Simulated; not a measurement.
Records of electronic-structure calculations.

**Rb2SiF6 (Fm-3m) as a reference phase**

The structure is cubic, space group Fm-3m (No. 225). The conventional cell has a = 8.419 Å, b = 8.419 Å, c = 8.419 Å, α = 90.00°, β = 90.00°, γ = 90.00°. Rb has 12 F at 3.00 Å nearest. Si has 6 F at 1.71 Å nearest. Nearest to F lie 1 Si at 1.71 Å and 4 Rb at 3.00 Å. Farther neighbours and most contacts between anions are not listed.

```yaml
method: plane-wave PAW DFT, PBEsol; relaxation of a reference phase for chemical potentials; PAW set soft_1
program: unnamed code
settings: cutoff 420 eV, 6×6×6 k-mesh, smearing width 0.01 eV, PAW set soft 1
cost: 1 run, 12 s in all on 4 threads of Arm Neoverse V1, shared host (the runs of this entry)
formation_energy_from_rb_bcc_si_diamond_and_f_f2_molecule: -3.195 eV/atom
volume_per_atom_start_and_end: 16.19 and 16.57 Å³
cell_vectors_at_the_end_lengths: 5.953, 5.953, 5.953 Å
```

The cell grew by 2.4 % in volume. From the first step to the last the energy fell by 0.007 eV, across changes of basis, and the largest move was 0.009 Å (F5 and 5 other atoms alike).

[Logs are printed without paths, hosts, clocks, repeated set-up lines and the standing remarks that a program may print on its own settings, such as how far it seeks lower states.]

[Hosts, paths, dates, database ids (printed as entryN), source tags and the programs' standing remarks are cut or masked in the printed files.]
